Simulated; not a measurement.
In doubt: one-shot GW on d or f shells is unsure, so the values of those runs are not to be relied on.

Rows from a G0W0 calculation on CuCl (Nantokite) (G0W0 on PBE, plane waves, PAW; PAW set soft_1; 6×6×6 mesh, 117 empty bands, screening to 120 eV, PAW set soft_1 files), in eV. Spin-orbit coupling is left out.

The database entry behind the starting cell differs from later determinations by our own check (0.1 to 0.3 % short, probably kX units), so it need not match the best structure at ambient conditions.

```csv
row,Σx,Σc,Vxc,Z
A,-7.45,-4.03,-11.76,0.73
B,-42.01,6.95,-34.21,0.65
C,-6.51,-4.84,-11.79,0.71
```

Which rows are filled states and which are empty ones, and how can one tell?

Filled: B. Empty: A and C. The sign of Σc tells: for a filled state bare exchange, which holds its interaction with itself, lies below Vxc (Σx − Vxc is -7.8 eV or lower here) and screening gives part back as a positive Σc. For an empty state Σx lies above Vxc (+4.3 eV or more) and the Coulomb hole leaves Σc negative.

Cost of the run (G0W0, PBE, CuCl, 2 atoms, k-mesh 6×6×6, cutoff 420 eV, 117 empty bands, screening cutoff 120 eV, contour deformation): 20 s of wall time on 1 × NVIDIA H100 80GB HBM3 (shared by up to 6 runs) with 3 threads of AMD EPYC 7R13 (Zen 3), shared host.

[Paths, hosts, dates, memory and timing lines, banners, echoed tables and standing remarks are left out of the program output.]

[Logs are printed without paths, hosts, clocks, repeated set-up lines and the standing remarks that a program may print on its own settings, such as how far it seeks lower states.]

[Runs of the session that timed out or met a known fault of the program may be left out.]

[Cells called generated may have been cut or substituted from an entry of the Crystallography Open Database or the Materials Project.]

[Hosts, paths, dates, database ids (printed as entryN), source tags and the programs' standing remarks are cut or masked in the printed files.]
